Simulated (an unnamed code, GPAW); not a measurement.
# Accuracy in the optics of CuAgI2 (model structure), part 2 of 2

Aim: to see which settings the spectrum of CuAgI2 (model structure) depends on. The cell was made here by substitution or stacking, whether or not such a phase is known. It was built so: 1 of the 2 Cu atoms of the cell replaced by Ag in the P4/nmm structure of CuI. The cell is first relaxed with the unnamed code.

GPAW 26.7.0; DFT, revPBE, plane-wave PAW (GPAW data sets), scalar-relativistic, RPA, optical limit.

So far, electronic dielectric constant ε∞, mean over x, y and z (by symmetry where fewer were run): step 5 (dielectric function, RPA) 3.26.

**7. Scissors of 2 eV**

The gap is opened by hand; the transitions move up and the static response falls.

This step: DFT, revPBE, plane-wave PAW (GPAW data sets), scalar-relativistic, RPA, optical limit (GPAW 26.7.0).

Input file df.py:

```python
from gpaw.response.df import DielectricFunction

df = DielectricFunction('full.gpw', frequencies={'type': 'nonlinear', 'domega0': 0.03, 'omega2': 8},
                        ecut=30,
                        eta=0.1,
                        nbands=45,
                        eshift=2,
                        txt='df.txt')
for direction in ['x']:
    df.get_dielectric_function(xc='RPA', direction=direction, filename=f'df_{direction}.csv')
```

Launch:

```
$ OMP_NUM_THREADS=1 python df.py
```

Numbers of over 12 decimals in the logs are rounded to 6 here.

Output:

```text
Using integrator: PointIntegrator
NonLinearFrequencyDescriptor(from 0.000 to 70.925 eV, 507 points)
Nonperiodic BCs:  [False False False]
Using integrator: PointIntegrator
NonLinearFrequencyDescriptor(from 0.000 to 70.925 eV, 507 points)
Nonperiodic BCs:  [False False False]

Calculating chi0 body with:
    Ground state adapter containing:
    Number of spins: 1
    Number of kpoints: 144
    Number of irreducible kpoints: 30
    Number of completely occupied states: 21
    Number of partially occupied states: 21

    Linear response parametrization:
    q_c: [0.0, 0.0, 0.0]
[...]
Calculating chi0 optical extensions with:
    Ground state adapter containing:
    Number of spins: 1
    Number of kpoints: 144
    Number of irreducible kpoints: 30
    Number of completely occupied states: 21
    Number of partially occupied states: 21

    Linear response parametrization:
    Number of frequency points: 507
    Planewave cutoff: 30.0
    Number of bands: 45
    Number of planewaves: 55
    Broadening (eta): 0.1
Integrating chi0 head and wings.

Symmetries of q_c:
    Direct symmetries (Uq -> q): 8
    Indirect symmetries (TUq -> q): 8
In total 16 allowed symmetries.

30 groups of equivalent kpoints. 79.166667% reduction.

Integral kind: spectral function wings
```

Read-outs, printed or worked out from the files:

* electronic dielectric constant ε∞ along x: 3.021

The Im ε has structure finer than the step of the table below, so its rows give means over 0.25 eV, whole bins alone (the curve runs from 0 to 9.62 eV). Peaks (eV: height): base run 2.819: 1.87, 4.700: 4.31, 5.416: 5.10, 6.334: 4.80; scissors of 2 eV 4.793: 1.84, 6.710: 4.29, 7.438: 5.10, 8.330: 4.81.

The runs together. The Im ε by photon energy; means over each step:

```
photon energy (eV)  base run  scissors of 2 eV
              0.25   0.00705           0.00189
              0.50    0.0148           0.00381
              0.75    0.0241           0.00582
              1.00    0.0369           0.00797
              1.25    0.0577            0.0103
              1.50     0.106            0.0129
              1.75     0.346            0.0159
              2.00     0.697            0.0195
              2.25      1.11            0.0239
              2.50      1.14            0.0294
              2.75      1.48            0.0371
              3.00      1.21            0.0485
              3.25     0.976            0.0682
              3.50      1.24             0.117
              3.75      1.38             0.355
              4.00      1.39             0.706
              4.25      1.60              1.12
              4.50      2.58              1.15
              4.75      4.09              1.48
              5.00      3.55              1.23
              5.25      4.40             0.986
              5.50      4.57              1.25
              5.75      3.54              1.39
              6.00      4.15              1.41
              6.25      4.59              1.61
              6.50      4.46              2.59
              6.75      3.94              4.09
              7.00      4.09              3.58
              7.25      3.78              4.42
              7.50      3.37              4.58
              7.75      2.96              3.58
              8.00      2.64              4.17
              8.25      1.95              4.63
              8.50      1.82              4.50
              8.75      1.82              3.98
              9.00      1.72              4.12
              9.25      1.39              3.82
```

ε∞ along x goes from 3.74 to 3.02.

**8. Local-field cutoff, 20 eV**

Local fields come from the short-wavelength part of the response; the cutoff sets how many plane waves describe it.

Input file df.py:

```python
from gpaw.response.df import DielectricFunction

df = DielectricFunction('full.gpw', frequencies={'type': 'nonlinear', 'domega0': 0.03, 'omega2': 8},
                        ecut=20,
                        eta=0.1,
                        nbands=45,
                        txt='df.txt')
for direction in ['z']:
    df.get_dielectric_function(xc='RPA', direction=direction, filename=f'df_{direction}.csv')
```

Launch:

```
$ OMP_NUM_THREADS=1 python df.py
```

Output:

```text
Using integrator: PointIntegrator
NonLinearFrequencyDescriptor(from 0.000 to 70.925 eV, 507 points)
Nonperiodic BCs:  [False False False]
Using integrator: PointIntegrator
NonLinearFrequencyDescriptor(from 0.000 to 70.925 eV, 507 points)
Nonperiodic BCs:  [False False False]

Calculating chi0 body with:
    Ground state adapter containing:
    Number of spins: 1
    Number of kpoints: 144
    Number of irreducible kpoints: 30
    Number of completely occupied states: 21
    Number of partially occupied states: 21

    Linear response parametrization:
    q_c: [0.0, 0.0, 0.0]
[...]
Calculating chi0 optical extensions with:
    Ground state adapter containing:
    Number of spins: 1
    Number of kpoints: 144
    Number of irreducible kpoints: 30
    Number of completely occupied states: 21
    Number of partially occupied states: 21

    Linear response parametrization:
    Number of frequency points: 507
    Planewave cutoff: 20.0
    Number of bands: 45
    Number of planewaves: 39
    Broadening (eta): 0.1
Integrating chi0 head and wings.

Symmetries of q_c:
    Direct symmetries (Uq -> q): 8
    Indirect symmetries (TUq -> q): 8
In total 16 allowed symmetries.

30 groups of equivalent kpoints. 79.166667% reduction.

Integral kind: spectral function wings
```

Read-outs, printed or worked out from the files:

```
electronic dielectric constant ε∞ along z : 2.312
```

The local-field cutoff is low, so local fields may not be converged.

The Im ε has structure finer than the step of the table below, so its rows give means over 0.25 eV, whole bins alone (the curve runs from 0 to 9.62 eV). Peaks (eV: height): base run 7.210: 1.52, 9.483: 2.25; local-field cutoff, 20 eV 7.210: 1.51, 9.483: 2.28.

The runs together. Im ε against photon energy; means over each step:

```
photon energy (eV)  base run  local-field cutoff, 20 eV
              0.25   0.00133                    0.00133
              0.50   0.00272                    0.00271
              0.75   0.00423                    0.00422
              1.00   0.00595                    0.00594
              1.25   0.00804                    0.00803
              1.50    0.0108                     0.0108
              1.75    0.0151                     0.0151
              2.00    0.0247                     0.0246
              2.25    0.0648                     0.0648
              2.50     0.119                      0.119
              2.75     0.186                      0.187
              3.00     0.217                      0.219
              3.25     0.293                      0.294
              3.50     0.311                      0.312
              3.75     0.442                      0.441
              4.00     0.439                      0.439
              4.25     0.456                      0.452
              4.50     0.460                      0.456
              4.75     0.471                      0.468
              5.00     0.690                      0.686
              5.25     0.670                      0.666
              5.50     0.841                      0.835
              5.75     0.798                      0.791
              6.00     0.922                      0.910
              6.25     0.845                      0.832
              6.50     0.929                      0.923
              6.75      1.16                       1.15
              7.00      1.30                       1.29
              7.25      1.44                       1.43
              7.50      1.16                       1.15
              7.75      1.20                       1.20
              8.00      1.44                       1.42
              8.25      1.67                       1.62
              8.50      1.91                       1.87
              8.75      1.97                       1.92
              9.00      1.97                       1.93
              9.25      2.01                       1.96
```

ε∞ along z stays at 2.31.

**9. Fewer bands**

How many empty bands does the window need?

Input file df.py:

```python
from gpaw.response.df import DielectricFunction

df = DielectricFunction('full.gpw', frequencies={'type': 'nonlinear', 'domega0': 0.03, 'omega2': 8},
                        ecut=30,
                        eta=0.1,
                        nbands=29,
                        txt='df.txt')
for direction in ['x']:
    df.get_dielectric_function(xc='RPA', direction=direction, filename=f'df_{direction}.csv')
```

Launch:

```
$ OMP_NUM_THREADS=1 python df.py
```

Output:

```text
Using integrator: PointIntegrator
NonLinearFrequencyDescriptor(from 0.000 to 62.602 eV, 493 points)
Nonperiodic BCs:  [False False False]
Using integrator: PointIntegrator
NonLinearFrequencyDescriptor(from 0.000 to 62.602 eV, 493 points)
Nonperiodic BCs:  [False False False]

Calculating chi0 body with:
    Ground state adapter containing:
    Number of spins: 1
    Number of kpoints: 144
    Number of irreducible kpoints: 30
    Number of completely occupied states: 21
    Number of partially occupied states: 21

    Linear response parametrization:
    q_c: [0.0, 0.0, 0.0]
[...]
Calculating chi0 optical extensions with:
    Ground state adapter containing:
    Number of spins: 1
    Number of kpoints: 144
    Number of irreducible kpoints: 30
    Number of completely occupied states: 21
    Number of partially occupied states: 21

    Linear response parametrization:
    Number of frequency points: 493
    Planewave cutoff: 30.0
    Number of bands: 29
    Number of planewaves: 55
    Broadening (eta): 0.1
Integrating chi0 head and wings.

Symmetries of q_c:
    Direct symmetries (Uq -> q): 8
    Indirect symmetries (TUq -> q): 8
In total 16 allowed symmetries.

30 groups of equivalent kpoints. 79.166667% reduction.

Integral kind: spectral function wings
```

Read-outs, printed or worked out from the files:

* electronic dielectric constant ε∞ along x: 3.614

The runs together. The Im ε by photon energy; read off at these points:

```
photon energy (eV)  base run  fewer bands
              0.00         0            0
              0.50    0.0147       0.0147
              1.00    0.0365       0.0364
              1.50     0.102        0.101
              2.00     0.746        0.742
              2.36      1.38         1.37
              2.50      1.13         1.13
              2.82      1.87         1.86
              3.00      1.16         1.16
              3.50      1.24            -
              4.00      1.40            -
              4.50      2.47            -
              4.70      4.31            -
              5.00      3.38            -
              5.42      5.09            -
              5.50      4.70            -
              6.00      4.18            -
              6.33      4.79            -
              6.50      4.48            -
              7.00      4.14            -
              7.50      3.43            -
              8.00      2.63            -
              8.50      1.84            -
              9.00      1.73            -
              9.50      1.20            -
```

ε∞ along x goes from 3.74 to 3.61.

**10. Runs side by side**

Missteps, static runs and runs along another axis are left out of this table.

Results by setting:

```
no.                       run  electronic dielectric constant ε∞ along x
  1  dielectric function, RPA                                      3.736
  2               ALDA kernel                                      3.896
  3          scissors of 2 eV                                      3.021
  4               fewer bands                                      3.614
```

**11. Summary of results**

```json
{"electronic dielectric constant ε∞, mean over x, y and z (by symmetry where fewer were run) (RPA)": "3.26"}
```

ε∞ moves most in “scissors of 2 eV, E ∥ x” (-19 %), “ALDA kernel, E ∥ x” (+4 %) and “fewer bands, E ∥ x” (-3 %). It changes by under 1 % in “local-field cutoff, 20 eV, E ∥ z”. On the mesh the gap is 1.84 eV and the least direct gap 1.84 eV. Across the runs of step 10 the electronic dielectric constant ε∞ along x runs from 3.02 (scissors of 2 eV) to 3.90 (ALDA kernel). In the base spectrum excitons and phonon-assisted transitions are missing; revPBE gaps are as a rule too small, which pulls the onset down and ε∞ up. Spin-orbit coupling is left out although heavy atoms are present. The curves end at 10 eV, about where the summed bands run out. The cell grew by 50 % in the relaxation, which can come from the guessed start or, where layers or molecules are weakly bound, from the missing dispersion term; a larger cell lowers ε. In this version of GPAW the matrix elements of the optical limit are incomplete, which can lower ε − 1 by up to a tenth where first-row anions or d states rule, and shift it by more in d metals. In the base run the sum runs over mesh points 0.24 Å⁻¹ apart with no interpolation, so peaks are partly noise of the mesh and static values carry its error. Besides steps told in other documents, this task had 1 step that the program refused or didn't finish and 1 run with a known fault of program or setting; those not told in a step above aren't shown.

[Machine, clock and banner lines and Python warnings are left out of the logs.]

[Logs are printed without paths, hosts, clocks, repeated set-up lines and the standing remarks that a program may print on its own settings, such as how far it seeks lower states.]

[Hosts, paths, dates, database ids (printed as entryN), source tags and the programs' standing remarks are cut or masked in the printed files.]
